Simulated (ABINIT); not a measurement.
# In2S3 (R-3c): G0W0 with ABINIT, start to end

Aim: the G0W0 gap of In2S3 (R-3c) on PBEsol, step by step.

Method: PBEsol and many-body steps on it, plane waves, in ABINIT 10.8.3.

## Step 1: Starting point

The structure is trigonal, space group R-3c (No. 167). Conventional cell: a = 6.561 Å, b = 6.561 Å, c = 17.570 Å, α = 90.00°, β = 90.00°, γ = 120.00°. In has 6 S at 2.51 to 2.75 Å nearest. Nearest to S lie 4 In at 2.51 to 2.75 Å. Farther neighbours and most contacts between anions are not listed.

The cell and positions come from the Crystallography Open Database and are kept as given unless a step says otherwise.

## Step 2: Ground state

This step: ABINIT 10.8.3; DFT, PBEsol, plane waves, norm-conserving pseudopotentials.

The ground-state density comes first.

run.abi reads:

```
acell 3*1.0 Angstrom
rprim 
  3.280500000020 1.893997558088 5.856666666700
  -3.280500000020 1.893997558088 5.856666666700
  0.000000000000 -3.787995116177 5.856666666700
ntypat 2
znucl 49 16
natom 10
typat 1 1 1 1 2 2 2 2 2 2
xred 
  0.355000000000 0.355000000000 0.355000000000
  0.145000000000 0.145000000000 0.145000000000
  0.645000000000 0.645000000000 0.645000000000
  0.855000000000 0.855000000000 0.855000000000
  0.560000000000 0.940000000000 0.250000000000
  0.250000000000 0.560000000000 0.940000000000
  0.940000000000 0.250000000000 0.560000000000
  0.440000000000 0.060000000000 0.750000000000
  0.750000000000 0.440000000000 0.060000000000
  0.060000000000 0.750000000000 0.440000000000
pp_dirpath "pseudos"
pseudos "In.upf, S.upf"
ecut 33
ngkpt 4 4 4
nshiftk 1
shiftk 0 0 0
kptopt 1
chksymbreak 0
nband 69
occopt 1
tolvrs 1e-10
nstep 60
prtwf 0
optforces 0
optstress 0
indata_prefix "in"
outdata_prefix "out"
tmpdata_prefix "tmp"
```

Launch:

```
OMP_NUM_THREADS=1 mpirun -n 8 abinit run.abi > log
```

Numbers of over 12 decimals in the logs are rounded to 6 here.

The program printed:

```text
.Version 10.8.3 of ABINIT. v10.8.2 released Aug 2026.

 Symmetries : space group R-3 c (#167); Bravais hR (rhombohedral)
================================================================================
 Values of the parameters that define the memory need of the present run
     intxc =       0    ionmov =       0      iscf =       7    lmnmax =       6
     lnmax =       6     mgfft =      72  mpssoang =       3    mqgrid =    3001
     natom =      10  nloc_mem =       1    nspden =       1   nspinor =       1
    nsppol =       1      nsym =      12    n1xccc =    2501    ntypat =       2
    occopt =       1   xclevel =       2
-    mband =          69        mffmem =           1         mkmem =           2
       mpw =       13354          nfft =      373248          nkpt =          13
================================================================================
  Rough estimation (10% accuracy) of disk space for files :
================================================================================

--------------------------------------------------------------------------------
------------- Echo of variables that govern the present computation ------------
--------------------------------------------------------------------------------
 -outvars: echo values of preprocessed input variables --------
            acell      1.8897261259E+00  1.8897261259E+00  1.8897261259E+00 Bohr

      chksymbreak           0
             ecut      3.30000000E+01 Hartree
-          fftalg         312

              ixc     -116133
              kpt      0.00000000E+00  0.00000000E+00  0.00000000E+00
                       2.50000000E-01  0.00000000E+00  0.00000000E+00
                       5.00000000E-01  0.00000000E+00  0.00000000E+00
                       2.50000000E-01  2.50000000E-01  0.00000000E+00
                       5.00000000E-01  2.50000000E-01  0.00000000E+00
                      -2.50000000E-01  2.50000000E-01  0.00000000E+00
                       5.00000000E-01  5.00000000E-01  0.00000000E+00
                       2.50000000E-01  2.50000000E-01  2.50000000E-01
                       5.00000000E-01  2.50000000E-01  2.50000000E-01
                      -2.50000000E-01  2.50000000E-01  2.50000000E-01
                       5.00000000E-01  5.00000000E-01  2.50000000E-01
[...]
kptrlatt        4    0    0      0    4    0      0    0    4
          kptrlen      4.95939724E+01
P           mkmem           2
            natom          10
            nband          69
            ngfft          72      72      72
             nkpt          13
            nstep          60
             nsym          12
           ntypat           2
              occ      2.000000  2.000000  2.000000  2.000000  2.000000  2.000000
                       2.000000  2.000000  2.000000  2.000000  2.000000  2.000000
                       2.000000  2.000000  2.000000  2.000000  2.000000  2.000000
                       2.000000  2.000000  2.000000  2.000000  2.000000  2.000000
                       2.000000  2.000000  2.000000  2.000000  2.000000  2.000000
                       2.000000  2.000000  2.000000  2.000000  2.000000  2.000000
                       2.000000  2.000000  2.000000  2.000000  2.000000  2.000000
                       2.000000  2.000000  2.000000  2.000000  2.000000  2.000000
                       2.000000  2.000000  2.000000  2.000000  2.000000  2.000000
                       2.000000  2.000000  2.000000  2.000000  2.000000  2.000000
                       0.000000  0.000000  0.000000  0.000000  0.000000  0.000000
[...]
optforces           0
        optstress           0
            prtwf           0
            rprim      3.2805000000E+00  1.8939975581E+00  5.8566666667E+00
[...]
spgroup         167

           tolvrs      1.00000000E-10

             xred      3.5500000000E-01  3.5500000000E-01  3.5500000000E-01
[...]
znucl       49.00000   16.00000

================================================================================

 chkinp: Checking input parameters for consistency.

================================================================================
== DATASET  1 ==================================================================
-   mpi_nproc: 8, omp_nthreads: 1 (-1 if OMP is not activated)
-    --> not optimal distribution: autoparal keyword recommended in input file <--

--- !DatasetInfo
iteration_state: {dtset: 1, }
dimensions: {natom: 10, nkpt: 13, mband: 69, nsppol: 1, nspinor: 1, nspden: 1, mpw: 13354, }
cutoff_energies: {ecut:  33.0, pawecutdg:  -1.0, }
electrons: {nelect:   1.20000000E+02, charge:   0.00000000E+00, occopt:   1.00000000E+00, tsmear:   1.00000000E-02, }

 Real(R)+Recip(G) space primitive vectors, cartesian coordinates (Bohr,Bohr^-1):
 R(1)=  6.1992466  3.5791367 11.0674960  G(1)=  0.0806550  0.0465662  0.0301182
 R(2)= -6.1992466  3.5791367 11.0674960  G(2)= -0.0806550  0.0465662  0.0301182
 R(3)=  0.0000000 -7.1582733 11.0674960  G(3)=  0.0000000 -0.0931323  0.0301182
 Unit cell volume ucvol=  1.4733903E+03 bohr^3
 Angles (23,13,12)=  5.61112126E+01  5.61112126E+01  5.61112126E+01 degrees

 getcut: wavevector=  0.0000  0.0000  0.0000  ngfft=  72  72  72
         ecut(hartree)=     33.000   => boxcut(ratio)=   2.11239

[...]
pspatm: atomic psp has been read  and splines computed

   2.25077285E+04                                ecore*ucvol(ha*bohr**3)
--------------------------------------------------------------------------------

_setup2: Arith. and geom. avg. npw (full set) are   13339.234   13339.222

================================================================================

--- !BeginCycle
iteration_state: {dtset: 1, }
solver: {iscf: 7, nstep: 60, nline: 4, wfoptalg: 0, }
tolerances: {tolvrs: 1.00E-10, }

     iter   Etot(hartree)      deltaE(h)  residm     vres2
 ETOT  1  -860.46956127943    -8.605E+02 2.767E-01 1.668E+03
 ETOT  2  -863.34440926280    -2.875E+00 2.393E-02 6.948E+02
 ETOT  3  -863.43244133312    -8.803E-02 2.317E-03 9.206E+00
 ETOT  4  -863.43326984582    -8.285E-04 1.688E-03 2.420E+00
 ETOT  5  -863.43352193398    -2.521E-04 1.356E-03 1.166E-01
 ETOT  6  -863.43353409523    -1.216E-05 5.853E-04 1.677E-02
 ETOT  7  -863.43353504700    -9.518E-07 4.704E-04 6.022E-04
 ETOT  8  -863.43353506848    -2.147E-08 1.927E-04 4.605E-05
 ETOT  9  -863.43353507080    -2.324E-09 2.248E-04 2.423E-06
 ETOT 10  -863.43353507102    -2.181E-10 1.347E-04 1.792E-08
 ETOT 11  -863.43353507100     1.910E-11 1.422E-04 8.828E-10
 ETOT 12  -863.43353507102    -2.137E-11 7.757E-05 9.087E-11

 At SCF step   12       vres2   =  9.09E-11 < tolvrs=  1.00E-10 =>converged.

--- !ResultsGS
iteration_state: {dtset: 1, }
comment   : Summary of ground state results
lattice_vectors:
- [  6.1992466,   3.5791367,  11.0674960, ]
- [ -6.1992466,   3.5791367,  11.0674960, ]
- [  0.0000000,  -7.1582733,  11.0674960, ]
lattice_lengths: [  13.18068,   13.18068,   13.18068, ]
lattice_angles: [ 56.111,  56.111,  56.111, ] # degrees, (23, 13, 12)
lattice_volume:   1.4733903E+03
convergence: {deltae: -2.137E-11, res2:  9.087E-11, residm:  7.757E-05, diffor:  0.000E+00, }
etotal    :  -8.63433535E+02
entropy   :   0.00000000E+00
fermie    :   1.74541597E-01
cartesian_stress_tensor: null
pressure_GPa: null
xred      :
- [  3.5500E-01,   3.5500E-01,   3.5500E-01, In]
- [  1.4500E-01,   1.4500E-01,   1.4500E-01, In]
- [  6.4500E-01,   6.4500E-01,   6.4500E-01, In]
- [  8.5500E-01,   8.5500E-01,   8.5500E-01, In]
- [  5.6000E-01,   9.4000E-01,   2.5000E-01,  S]
- [  2.5000E-01,   5.6000E-01,   9.4000E-01,  S]
- [  9.4000E-01,   2.5000E-01,   5.6000E-01,  S]
- [  4.4000E-01,   6.0000E-02,   7.5000E-01,  S]
- [  7.5000E-01,   4.4000E-01,   6.0000E-02,  S]
- [  6.0000E-02,   7.5000E-01,   4.4000E-01,  S]
cartesian_forces: null
force_length_stats: {min: null, max: null, mean: null, }

 Integrated electronic density in atomic spheres:
 ------------------------------------------------
 Atom  Sphere_radius  Integrated_density
[...]
================================================================================

 ----iterations are completed or convergence reached----

 Mean square residual over all n,k,spin=   28.557E-08; max=  77.574E-06
 reduced coordinates (array xred) for   10 atoms
[...]
0.250000000000      0.560000000000      0.940000000000
       0.940000000000      0.250000000000      0.560000000000
       0.440000000000      0.060000000000      0.750000000000
       0.750000000000      0.440000000000      0.060000000000
       0.060000000000      0.750000000000      0.440000000000
 rms dE/dt=  0.0000E+00; max dE/dt=  0.0000E+00; dE/dt below (all hartree)
    1       0.000000000000      0.000000000000      0.000000000000
    2       0.000000000000      0.000000000000      0.000000000000
    3       0.000000000000      0.000000000000      0.000000000000
    4       0.000000000000      0.000000000000      0.000000000000
    5       0.000000000000      0.000000000000      0.000000000000
    6       0.000000000000      0.000000000000      0.000000000000
    7       0.000000000000      0.000000000000      0.000000000000
    8       0.000000000000      0.000000000000      0.000000000000
    9       0.000000000000      0.000000000000      0.000000000000
   10       0.000000000000      0.000000000000      0.000000000000

 cartesian coordinates (angstrom) at end:
[...]
6     -1.016955    -2.026577    10.249167
    7      2.263545     0.132580    10.249167
    8      1.246590    -1.893998     7.320833
    9      1.016955     2.026577     7.320833
   10     -2.263545    -0.132580     7.320833
 length scales=  1.889726125908  1.889726125908  1.889726125908 bohr
              =  1.000000000000  1.000000000000  1.000000000000 angstroms
 prteigrs : about to open file out_EIG
 Fermi (or HOMO) energy (hartree) =   0.17454   Average Vxc (hartree)=  -0.37989
 Eigenvalues (hartree) for nkpt=  13  k points:
 kpt#   1, nband= 69, wtk=  0.01563, kpt=  0.0000  0.0000  0.0000 (reduced coord)
  -4.03236   -4.03234   -4.03233   -4.03233   -2.50820   -2.50820   -2.50819   -2.50818
  -2.50776   -2.50776   -2.50776   -2.50776   -2.50775   -2.50775   -2.50775   -2.50775
  -0.34647   -0.34647   -0.33800   -0.33800   -0.33155   -0.33155   -0.33029   -0.33029
  -0.32980   -0.32891   -0.32586   -0.32586   -0.32575   -0.32564   -0.32564   -0.32538
  -0.32538   -0.32414   -0.32414   -0.32371   -0.30938   -0.24711   -0.23567   -0.23567
  -0.21174   -0.21174   -0.06773   -0.04840    0.00204    0.01375    0.01375    0.04345
   0.06267    0.06267    0.06772    0.13388    0.13388    0.15636    0.15636    0.16239
   0.16239    0.16292    0.16660    0.16660    0.19223    0.25720    0.28985    0.35348
   0.35348    0.36680    0.36922    0.36922    0.37606
 prteigrs : prtvol=0 or 1, do not print more k-points.

--- !EnergyTerms
iteration_state     : {dtset: 1, }
comment             : Components of total free energy in Hartree
kinetic             :  2.94074527984033E+02
hartree             :  2.99041323878007E+02
xc                  : -1.30547562030157E+02
Ewald energy        : -4.54855236043673E+02
psp_core            :  1.52761478169782E+01
local_psp           : -8.27615768172423E+02
non_local_psp       : -5.88069685037857E+01
total_energy        : -8.63433535071020E+02
total_energy_eV     : -2.34952234205503E+04
band_energy         : -1.05579710687424E+02

== END DATASET(S) ==============================================================
================================================================================

 -outvars: echo values of variables after computation  --------
           etotal     -8.6343353507E+02
            nband          69
             nkpt          13
          spgroup         167
 [... the other variables as echoed above ...]

 Calculation completed.
```

It took 90 s on 8 MPI ranks of AMD EPYC 9R45, shared host; peak memory 1.6 GiB; 12 min of CPU time.

This step gave:

* total energy: -23495.2234 eV
* gap: 0.4814 eV
* k of the valence top: 0.25, 0, 0
* k of the conduction bottom: 0, 0, 0
* least direct gap: 0.6974 eV

The gap is indirect, with the least direct gap 0.22 eV higher.

(Continued in part 2 of 3.)

[Paths, hosts, dates, memory and timing lines, banners, echoed tables and standing remarks are left out of the program output.]

[Logs are printed without paths, hosts, clocks, repeated set-up lines and the standing remarks that a program may print on its own settings, such as how far it seeks lower states.]

[Runs of the session that timed out or met a known fault of the program may be left out.]

[Hosts, paths, dates, database ids (printed as entryN), source tags and the programs' standing remarks are cut or masked in the printed files.]

[G0W0 gaps are taken among the corrected bands and points alone; a level outside them can change the order at an edge.]

[Where the unnamed code stands beside ABINIT at settings called matched, ABINIT's density can come from a denser mesh and the files from another edition; pairs whose starting gaps differed by over 0.03 eV were left out, so agreement reads better than it is.]
